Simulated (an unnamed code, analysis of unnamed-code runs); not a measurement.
**MgF2 (P4_2/mnm), V_Mg hop (3.6 Å): attempt frequency at charge −2**

Aim: the prefactor of a hop in MgF2 (P4_2/mnm) (V_Mg hop (3.6 Å), charge −2) from the modes of the moving atom at the start and at the top of a path found beforehand. Model: a cell of 72 host atoms with 1 Mg taken out.

Program: the unnamed code. Level of theory: plane-wave PAW DFT, PBEsol; finite-difference force constants of the moving atom alone; PAW set soft_1. Results are calculated unless marked as measured.

## (1) Starting point

The cell holds 71 atoms: 23 Mg and 48 F. Its edges and angles: a = 9.279 Å, b = 9.279 Å, c = 9.191 Å, α = 90.0°, β = 90.0°, γ = 90.0°. It derives from MgF2 (space group P4_2/mnm). Nearest the centre at fractional (0.625, 0.625, 0.583): F70 at 0.88 Å, Mg61 at 1.74 Å, F65 at 2.36 Å, F48 at 2.39 Å, F28 at 2.39 Å, F64 at 2.70 Å, F66 at 2.70 Å, Mg67 at 2.76 Å. The cell carries charge −2.

The cell's shortest repeat is 9.2 Å.

## (2) Vibrations of the moving atom at the start point

Harmonic transition-state theory takes the prefactor from the modes at the minimum and at the top. Only the moving atom is displaced, by 0.02 Å, which takes six displaced runs and a reference; the host's atoms are held.

qm2.start.modes/input.yaml reads:

```yaml
crystal:
  lattice:
    - [9.27873723, 0.0, 0.0]
    - [0.0, 9.27873723, 0.0]
    - [0.0, 0.0, 9.19092355]
  atoms:
    - { symbol: Mg, position: [0.2498519, 0.24988437, 0.16679638] }
    - { symbol: Mg, position: [-0.00011731, -4.079e-05, -0.00022617] }
    - { symbol: F, position: [0.34605785, 0.34621291, 0.00327819] }
    - { symbol: F, position: [0.4039653, 0.10042184, 0.16677272] }
    - { symbol: F, position: [0.15176311, 0.1518092, -0.00082285] }
    - { symbol: F, position: [0.10034816, 0.40397523, 0.16678607] }
    - { symbol: Mg, position: [0.25501626, 0.25507694, 0.50288476] }
    - { symbol: Mg, position: [-0.00013378, -7.132e-05, 0.33378656] }
    - { symbol: F, position: [0.34607983, 0.3461722, 0.33034052] }
    - { symbol: F, position: [0.40259362, 0.097453, 0.4986245] }
    - { symbol: F, position: [0.15175948, 0.15178299, 0.3343873] }
    - { symbol: F, position: [0.09738534, 0.40263291, 0.49866791] }
    - { symbol: Mg, position: [0.25507655, 0.25513593, 0.83069562] }
    - { symbol: Mg, position: [-9.426e-05, -5.941e-05, 0.66677885] }
    - { symbol: F, position: [0.34146335, 0.34141672, 0.66676336] }
    - { symbol: F, position: [0.40261141, 0.09747731, 0.83494418] }
    - { symbol: F, position: [0.14892763, 0.14893381, 0.66679392] }
    - { symbol: F, position: [0.09740701, 0.40265814, 0.83487727] }
    - { symbol: Mg, position: [0.25156585, 0.74824729, 0.16677298] }
    - { symbol: Mg, position: [-0.00010804, 0.49991486, 0.00035674] }
    - { symbol: F, position: [0.3417866, 0.85718342, 0.00350828] }
    - { symbol: F, position: [0.40159345, 0.59824482, 0.16677141] }
    - { symbol: F, position: [0.14262469, 0.65801394, 0.00352148] }
    - { symbol: F, position: [0.09704613, 0.9027715, 0.16677388] }
    - { symbol: Mg, position: [0.25024157, 0.74959364, 0.49993171] }
    - { symbol: Mg, position: [-0.00010248, 0.4999239, 0.33319579] }
    - { symbol: F, position: [0.34177971, 0.85720352, 0.33002633] }
    - { symbol: F, position: [0.39115609, 0.60867271, 0.47564769] }
    - { symbol: F, position: [0.14263271, 0.65801345, 0.33002399] }
    - { symbol: F, position: [0.09770328, 0.90208153, 0.49943155] }
    - { symbol: Mg, position: [0.2502103, 0.74957404, 0.83360882] }
    - { symbol: Mg, position: [-0.00016375, 0.49996108, 0.66677157] }
    - { symbol: F, position: [0.34352567, 0.85418602, 0.66679086] }
    - { symbol: F, position: [0.39113559, 0.6086549, 0.8578776] }
    - { symbol: F, position: [0.14562, 0.65626614, 0.66675316] }
    - { symbol: F, position: [0.0976997, 0.90208046, 0.83413376] }
    - { symbol: Mg, position: [0.74818121, 0.25162488, 0.16675541] }
    - { symbol: Mg, position: [0.49989267, -9.242e-05, 0.00035886] }
    - { symbol: F, position: [0.85713531, 0.34184559, 0.00349454] }
    - { symbol: F, position: [0.9027432, 0.09713335, 0.16678505] }
    - { symbol: F, position: [0.65802451, 0.14259397, 0.0035292] }
    - { symbol: F, position: [0.59815959, 0.40162319, 0.16679733] }
    - { symbol: Mg, position: [0.7495486, 0.25027991, 0.49992157] }
    - { symbol: Mg, position: [0.49989372, -8.008e-05, 0.33320148] }
    - { symbol: F, position: [0.85714533, 0.34183981, 0.33001325] }
    - { symbol: F, position: [0.90206681, 0.09778589, 0.49944989] }
    - { symbol: F, position: [0.65799742, 0.14264484, 0.33002624] }
    - { symbol: F, position: [0.608631, 0.39119855, 0.47562949] }
    - { symbol: Mg, position: [0.74951828, 0.25026357, 0.83358787] }
    - { symbol: Mg, position: [0.49983673, -2.483e-05, 0.66677906] }
    - { symbol: F, position: [0.85408788, 0.3436285, 0.66678472] }
    - { symbol: F, position: [0.9020629, 0.09778368, 0.83410542] }
    - { symbol: F, position: [0.65622288, 0.14567057, 0.66674292] }
    - { symbol: F, position: [0.60850974, 0.3910557, 0.85801019] }
    - { symbol: Mg, position: [0.74991151, 0.74994762, 0.1667748] }
    - { symbol: Mg, position: [0.49987169, 0.49996655, -0.00756431] }
    - { symbol: F, position: [0.8479899, 0.8480896, -0.0008085] }
    - { symbol: F, position: [0.89940105, 0.59587254, 0.16677369] }
    - { symbol: F, position: [0.65366258, 0.65369774, 0.00320274] }
    - { symbol: F, position: [0.59580285, 0.89941135, 0.16678435] }
    - { symbol: Mg, position: [0.74471267, 0.74477298, 0.50287465] }
    - { symbol: Mg, position: [0.49987299, 0.4999243, 0.34113436] }
    - { symbol: F, position: [0.84798623, 0.84807741, 0.33437906] }
    - { symbol: F, position: [0.9023584, 0.59722168, 0.49861177] }
    - { symbol: F, position: [0.65364378, 0.65369907, 0.33032004] }
    - { symbol: F, position: [0.59712716, 0.90237842, 0.49867345] }
    - { symbol: Mg, position: [0.74475838, 0.74482499, 0.83066324] }
    - { symbol: F, position: [0.85085703, 0.85095171, 0.6667593] }
    - { symbol: F, position: [0.90237493, 0.59723706, 0.83492981] }
    - { symbol: F, position: [0.65846914, 0.65830883, 0.66679162] }
    - { symbol: F, position: [0.59713095, 0.90238627, 0.8348762] }
  symmetry: { detect: false }
total_charge: -2
basis:
  ecutwfc: 420
  xc_grid: 2
hamiltonian:
  xc: pbesol
  pseudopotentials: { kind: paw, paw: { folder: soft_1 }, xc_functional: pbe }
kpoints:
  mp_grid: { grid: [1, 1, 1], shift: [0.25, 0.25, 0.25] }
scf:
  occupations: { method: fixed }
  max_iter: 150
phonons:
  supercell: [1, 1, 1]
  displaced_sites: [60]
  amplitude: 0.02
```

Launch:

```bash
$ dft run input.yaml --threads 4 --pin off --max-ram 8478MiB --backend cpu --events-out ev --progress --plain --runs-dir out
```

Numbers of over 12 decimals in the logs are rounded to 6 here.

The program printed:

```text
[... repeated set-up lines and file paths are left out, and long positions are rounded to six places ...]
Engine: dft, aarch64-unknown-linux-gnu
Pseudopotentials: kind: paw
Pseudopotential: Mg, paw, valence charge 10, recommended cutoff 420 eV (normal), soft_1/Mg.paw
Pseudopotential: F, paw, valence charge 7, recommended cutoff 420 eV (normal), soft_1/F.paw
Functional definition: PBEsol
  exchange = pbesol_x
  correlation = pbesol_c
Crystal: 71 atoms, lattice volume = 791.292 Å³
Basis set: ecut = 420 eV, 15483 PW (Γ), exchange–correlation on 128×128×128 points (8 copies of the dense FFT grid, shifted against one another)
Bands: 355, of which v1, the nominal top of the filled ones, is band 284 counted from 1 (283 counted from 0)
Symmetry: 1 space group operations
k-points: 1
Non-local potential: Mg, projectors of the file, l = 0: 3, l = 1: 2, l = 2: 1
Non-local potential: F, projectors of the file, l = 0: 2, l = 1: 2, l = 2: 1
PAW form: soft (Blöchl's): semilocal exchange-correlation on the pseudo side does not see the compensation charge
PAW frozen core: Mg, regenerated for the run's functional, and the local potential with it (the file was generated under x = pbe(κ = 0.804, μ = 0.219515), c = pbe(β = 0.066725))
PAW frozen core: F, regenerated for the run's functional, and the local potential with it (the file was generated under x = pbe(κ = 0.804, μ = 0.219515), c = pbe(β = 0.066725))
PAW one-centre angular grid: Mg, 110 points (default); XC on 64 Gauss nodes
PAW one-centre angular grid: F, 110 points (default); XC on 64 Gauss nodes
Initial density: superposition of atomic densities (chi_scale 0.1, normalization cell, long waves kept (reshape's long-wave potential 0.33 eV rms))
Initial wavefunctions: pseudopotential atomic-orbital guess
Functional: x = pbesol(κ = 0.804, μ = 0.123457), c = pbesol(β = 0.046)
SCF iter   1: F=—  HF=-82524.204811 eV  |F-HF|=—  |Δ(HF+E_count)|=         —  Δρ=1.13e-1  dr2=6.76e1  ethr=3.10e-3  ⟨swp⟩=5.0  Hψ=1276  notcnv=0  defer=68
preconditioner: auto → Resta (q_TF=auto, 2.582 Å⁻¹)  ε∞=3.0  [insulator: Δε(μ)=5.813 eV  Ē_g=18.369 eV  n_scr=250 (ndim 8)  ℏωp=25.9 eV  f_vac=0.018  ε∞_Penn≈3.0]
SCF iter   2: F=—  HF=-82504.019398 eV  |F-HF|=—  |Δ(HF+E_count)|=    2.02e1  Δρ=4.44e-2  dr2=1.36e1  ethr=3.10e-3  ⟨swp⟩=3.0  Hψ=676  notcnv=0  defer=68
SCF iter   3: F=—  HF=-82501.674516 eV  |F-HF|=—  |Δ(HF+E_count)|=    2.34e0  Δρ=1.77e-2  dr2=2.75e0  ethr=2.39e-3  ⟨swp⟩=2.0  Hψ=552  notcnv=0  defer=67
SCF iter   4: F=—  HF=-82501.071862 eV  |F-HF|=—  |Δ(HF+E_count)|=   6.03e-1  Δρ=3.64e-3  dr2=1.31e-1  ethr=4.84e-4  ⟨swp⟩=3.0  Hψ=576  notcnv=0  defer=68
SCF iter   5: F=—  HF=-82501.078684 eV  |F-HF|=—  |Δ(HF+E_count)|=   6.82e-3  Δρ=1.27e-3  dr2=8.54e-3  ethr=2.31e-5  ⟨swp⟩=2.0  Hψ=420  notcnv=0  defer=69
SCF iter   6: F=—  HF=-82501.087550 eV  |F-HF|=—  |Δ(HF+E_count)|=   8.87e-3  Δρ=6.90e-4  dr2=2.07e-3  ethr=1.50e-6  ⟨swp⟩=2.0  Hψ=609  notcnv=0  defer=69
SCF iter   7: F=—  HF=-82501.087194 eV  |F-HF|=—  |Δ(HF+E_count)|=   3.56e-4  Δρ=1.37e-4  dr2=9.32e-5  ethr=3.65e-7  ⟨swp⟩=2.0  Hψ=478  notcnv=0  defer=67
SCF iter   8: F=—  HF=-82501.086949 eV  |F-HF|=—  |Δ(HF+E_count)|=   2.45e-4  Δρ=2.85e-5  dr2=3.93e-6  ethr=1.64e-8  ⟨swp⟩=2.0  Hψ=551  notcnv=0  defer=67
SCF iter   9: F=—  HF=-82501.088784 eV  |F-HF|=—  |Δ(HF+E_count)|=   1.84e-3  Δρ=1.30e-5  dr2=8.08e-7  ethr=6.92e-10  ⟨swp⟩=2.0  Hψ=551  notcnv=0  defer=67
SCF iter  10: F=—  HF=-82501.088785 eV  |F-HF|=—  |Δ(HF+E_count)|=   3.06e-7  Δρ=5.60e-6  dr2=1.48e-7  ethr=1.42e-10  ⟨swp⟩=2.0  Hψ=480  notcnv=0  defer=67
[...]
SCF 1 converged in 13 iterations: F = -82501.088785 eV  dr2 = 1.09e-10
  greatest PAW one-centre occupation: 1.000 electrons in one spin orbital (limit 2), on the Mg atom at site 55 (counted from 0), in its partial waves of l = 0
Initial density: handed on by an earlier stage of this run
Initial wavefunctions: those handed on with the density
[...]
SCF 2 converged in 8 iterations: F = -82501.086818 eV  dr2 = 9.99e-11
[...]
SCF 3 converged in 6 iterations: F = -82501.086799 eV  dr2 = 6.91e-11
[...]
SCF 4 converged in 8 iterations: F = -82501.086808 eV  dr2 = 1.00e-10
[...]
SCF 5 converged in 6 iterations: F = -82501.086807 eV  dr2 = 6.58e-11
[...]
SCF iter   8: F=—  HF=-82501.085497 eV  |F-HF|=—  |Δ(HF+E_count)|=   1.25e-9  Δρ=1.22e-7  dr2=1.28e-10  ethr=1.00e-12  ⟨swp⟩=2.0  Hψ=548  notcnv=0  defer=54
SCF iter   9: F=-82501.085497 eV  HF=-82501.085497 eV  |F-HF|=2.91e-11  |Δ(HF+E_count)|=  8.73e-11  Δρ=5.61e-8  dr2=1.81e-11  ethr=1.00e-12  ⟨swp⟩=4.0  Hψ=1003  notcnv=0
SCF 6 converged in 9 iterations: F = -82501.085497 eV  dr2 = 1.81e-11
iter 1 solved again at ethr=1.58e-9 eV; its pass at ethr=3.10e-3 eV (dr2=8.96e-6 eV) is discarded
SCF iter   1: F=—  HF=-82501.086104 eV  |F-HF|=—  |Δ(HF+E_count)|=         —  Δρ=9.06e-5  dr2=1.18e-5  ethr=1.58e-9  ⟨swp⟩=3.0  Hψ=1196  notcnv=0  defer=60
SCF iter   2: F=—  HF=-82501.085713 eV  |F-HF|=—  |Δ(HF+E_count)|=   3.91e-4  Δρ=4.66e-5  dr2=3.14e-6  ethr=1.58e-9  ⟨swp⟩=2.0  Hψ=559  notcnv=0  defer=60
SCF iter   3: F=—  HF=-82501.085717 eV  |F-HF|=—  |Δ(HF+E_count)|=   4.15e-6  Δρ=1.00e-5  dr2=4.11e-7  ethr=5.52e-10  ⟨swp⟩=2.0  Hψ=559  notcnv=0  defer=60
SCF iter   4: F=—  HF=-82501.085717 eV  |F-HF|=—  |Δ(HF+E_count)|=   8.68e-8  Δρ=1.66e-6  dr2=8.71e-9  ethr=7.23e-11  ⟨swp⟩=3.0  Hψ=571  notcnv=0  defer=60
SCF iter   5: F=—  HF=-82501.085717 eV  |F-HF|=—  |Δ(HF+E_count)|=   4.03e-9  Δρ=5.02e-7  dr2=7.36e-10  ethr=1.53e-12  ⟨swp⟩=3.0  Hψ=560  notcnv=0  defer=60
SCF iter   6: F=—  HF=-82501.085717 eV  |F-HF|=—  |Δ(HF+E_count)|=  6.11e-10  Δρ=1.77e-7  dr2=1.30e-10  ethr=1.00e-12  ⟨swp⟩=5.0  Hψ=1210  notcnv=0
SCF iter   7: F=-82501.085717 eV  HF=-82501.085717 eV  |F-HF|=1.46e-11  |Δ(HF+E_count)|=    0.00e0  Δρ=5.03e-8  dr2=1.17e-11  ethr=1.00e-12  ⟨swp⟩=4.0  Hψ=1083  notcnv=0
SCF 7 converged in 7 iterations: F = -82501.085717 eV  dr2 = 1.17e-11
SCF converged after 13 iterations
Free energy (F): -82501.088785 eV
Harris-Foulkes:  -82501.088785 eV  (|F-HF|=2.91e-11)
Internal energy: -82501.088785 eV  (E = F + TS)
E sigma→0 (E₀):  -82501.088785 eV
Fermi energy:    2.630352 eV
--- Per-component energies (eV) ---
  E_band       = -9699.304047
  E_kinetic    = 11198.815060
  E_local      = -66229.975709  (includes V_loc(G=0)·N_el)
  E_nonlocal   = 8697.866027
  E_hartree    = 23324.637954
  E_xc         = -4296.491520
  E_vxc        = -5549.617519  (∫ρ·V_xc dr)
  E_paw        = -16184.376076  (= ΣΔE_a)
  E_vpaw       = -4465.698593  (= ΣTr[D̂ρ^β])
  E_aug_tail   = 0.030398  (compensation charges beyond the density's cutoff)
  E_ewald      = -39014.986000
  E_core_change = 3.391081  (= ΣΔE_core)
  E_smearing   = -0.000000  (= −TS)
  E_closure    = -0.000000  (closes the sum)
  E_deformation_potential = -25.050840  (in the stress; not in F)
  Σ components = -82501.088785   (vs F -82501.088785, Δ=0.00e0)
--- Forces (eV/Å), atoms counted from 1 ---
  atom   1  Mg    -0.00007396     0.00075101    -0.00041011
  atom   2  Mg    -0.00014787    -0.00040708    -0.00082853
  [... 25 atoms left out ...]
  atom  28  F     -0.00071863     0.00118936     0.00142749
  [... 19 atoms left out ...]
  atom  48  F      0.00073319    -0.00132826     0.00140034
  [... 12 atoms left out ...]
  atom  61  Mg     0.00080849     0.00034841    -0.00484881
  atom  62  Mg     0.00009956     0.00008621     0.00501022
  [... 1 atom left out ...]
  atom  64  F      0.00046683    -0.00034947    -0.00141750
  atom  65  F      0.00027399     0.00014066    -0.00090620
  atom  66  F     -0.00054294     0.00035816    -0.00176887
  atom  67  Mg    -0.00012003    -0.00087600     0.00544878
  atom  68  F     -0.00090017    -0.00122503     0.00033645
  [... 1 atom left out ...]
  atom  70  F     -0.00215187    -0.00019578     0.00019913
  [... 1 atom left out ...]
  max |Σ_I F_I| component: 2.16e-6 eV/Å
--- Band table (eV) ---
  k-point 0: bands = ["-68.8776", "-68.8765", "-68.8286", "-68.8282", [... 347 left out ...] "17.5391", "17.6043", "17.6136", "17.6295"]
--- Phonons: 6 displaced members + reference (amplitude 0.02 Å, Σ member SCF iterations 44) ---
  symmetry images taken by strict's conditions (phonons.symmetry_images: auto; settled by no image being taken that strict refuses)
  force constants formed among 1 of 71 sites (Mg 60); the other 70 at rest. The modes move the named sites alone.
  the frequencies, the zero-point energy and the sums are of the block with the acoustic sum rule laid on its rows. Row sums over every site: 1.3e-4 eV/Å² at the most
  transpose residual: 1.1e-3 eV/Å²
  largest component of a force at the reference: 4.8e-3 eV/Å on a named site, 5.4e-3 eV/Å on a site at rest
  frequencies among the named sites at Γ of the cell (cm⁻¹): 313.38 343.34 427.65
  unstable modes among the named sites: 0
  frequencies as built, with no sum rule (cm⁻¹): 313.38 343.34 427.66
  zero-point energy: 0.067223 eV/cell   skipped modes (ω ≤ 0): 0
  not written: the harmonic force-constant file, the file of eigenvectors (these modes' are written with the force constants), the density of states and the dispersion, which are of every site
```

The job ended after 1.8 min (4 threads of Arm Neoverse V1, shared host; peak memory 1.6 GiB; 7 min of CPU time).

Numbers from this step:

```
free energy                : -82501.0888 eV
frequencies of moving atom : 313.4, 343.3, 427.7 cm⁻¹ (negative: imaginary)
```

The three modes are 313, 343 and 428 cm⁻¹: all real, a minimum for this atom with the others held.

(Continued in part 2 of 2.)

[Logs are printed without paths, hosts, clocks, repeated set-up lines and the standing remarks that a program may print on its own settings, such as how far it seeks lower states.]

[Hosts, paths, dates, database ids (printed as entryN), source tags and the programs' standing remarks are cut or masked in the printed files.]
